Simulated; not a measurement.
Records of electronic-structure calculations.

### Lattice dynamics of ScC (Fm-3m)

The structure is cubic, space group Fm-3m (No. 225). The conventional cell has a = 4.633 Å, b = 4.633 Å, c = 4.633 Å, α = 90.00°, β = 90.00°, γ = 90.00°. Sc has 6 C at 2.32 Å nearest. Nearest to C lie 6 Sc at 2.32 Å. Farther neighbours are not listed.

```xyz
2
Lattice="0.0000 2.3166 2.3166 2.3166 0.0000 2.3166 2.3166 2.3166 0.0000" Properties=species:S:1:pos:R:3 pbc="T T T"
Sc    0.0000    0.0000    0.0000
C     2.3166    2.3166    2.3166
```

| Item | Value |
| --- | --- |
| method | DFT PBEsol, scalar-relativistic, plane waves, PAW; PAW set soft_1 |
| program | unnamed code |
| settings of one run | cutoff 420 eV, 16×16×16 k-mesh, 4×4×4 q-mesh, Methfessel-Paxton occupations, smearing width 0.2 eV, PAW set soft 1 |
| cost | 4 runs, 4.4 min in all on 4 threads of Arm Neoverse V1, shared host (the runs of this entry) |
| notes | With no gap, or one that is small against the smearing, the frequencies hang on the k mesh and the smearing, most of all near Kohn anomalies. The phonon runs are without spin polarisation, although the cell has an odd electron count. The PAW files were made for PBE and serve the other functionals too. These are harmonic frequencies at zero temperature: anharmonic shifts, linewidths and thermal expansion are left out. |
| space group after relaxation (within 0.01 Å) | Fm-3m |
| volume per atom | 12.4 Å³ |
| electronic character | no gap on this mesh |
| highest optical mode at the zone centre (no LO-TO term) | 446 cm⁻¹ |
| lowest optical zone-centre mode | 446 cm⁻¹ |
| lowest mode on the q mesh (acoustic modes at Γ apart) | 145 cm⁻¹ |
| highest frequency on the path or at a solved wavevector | 491 cm⁻¹ |
| zero-point energy per atom | 61.1 meV |
| heat capacity at 300 K | 20.2 J/(mol atoms K) |
| vibrational entropy at 300 K | 17.6 J/(mol atoms K) |
| Debye temperature (second moment) | 638 K |
| imaginary modes on the 4×4×4 q mesh | none |

The structure is a minimum as far as tested: no mode is imaginary at the 8 irreducible wavevectors of the 4×4×4 mesh, and the softest away from the acoustic zeros lies at 145 cm⁻¹. The optical modes at Γ form one degenerate level at 446 cm⁻¹.

[Logs are printed without paths, hosts, clocks, repeated set-up lines and the standing remarks that a program may print on its own settings, such as how far it seeks lower states.]

[Hosts, paths, dates, database ids (printed as entryN), source tags and the programs' standing remarks are cut or masked in the printed files.]
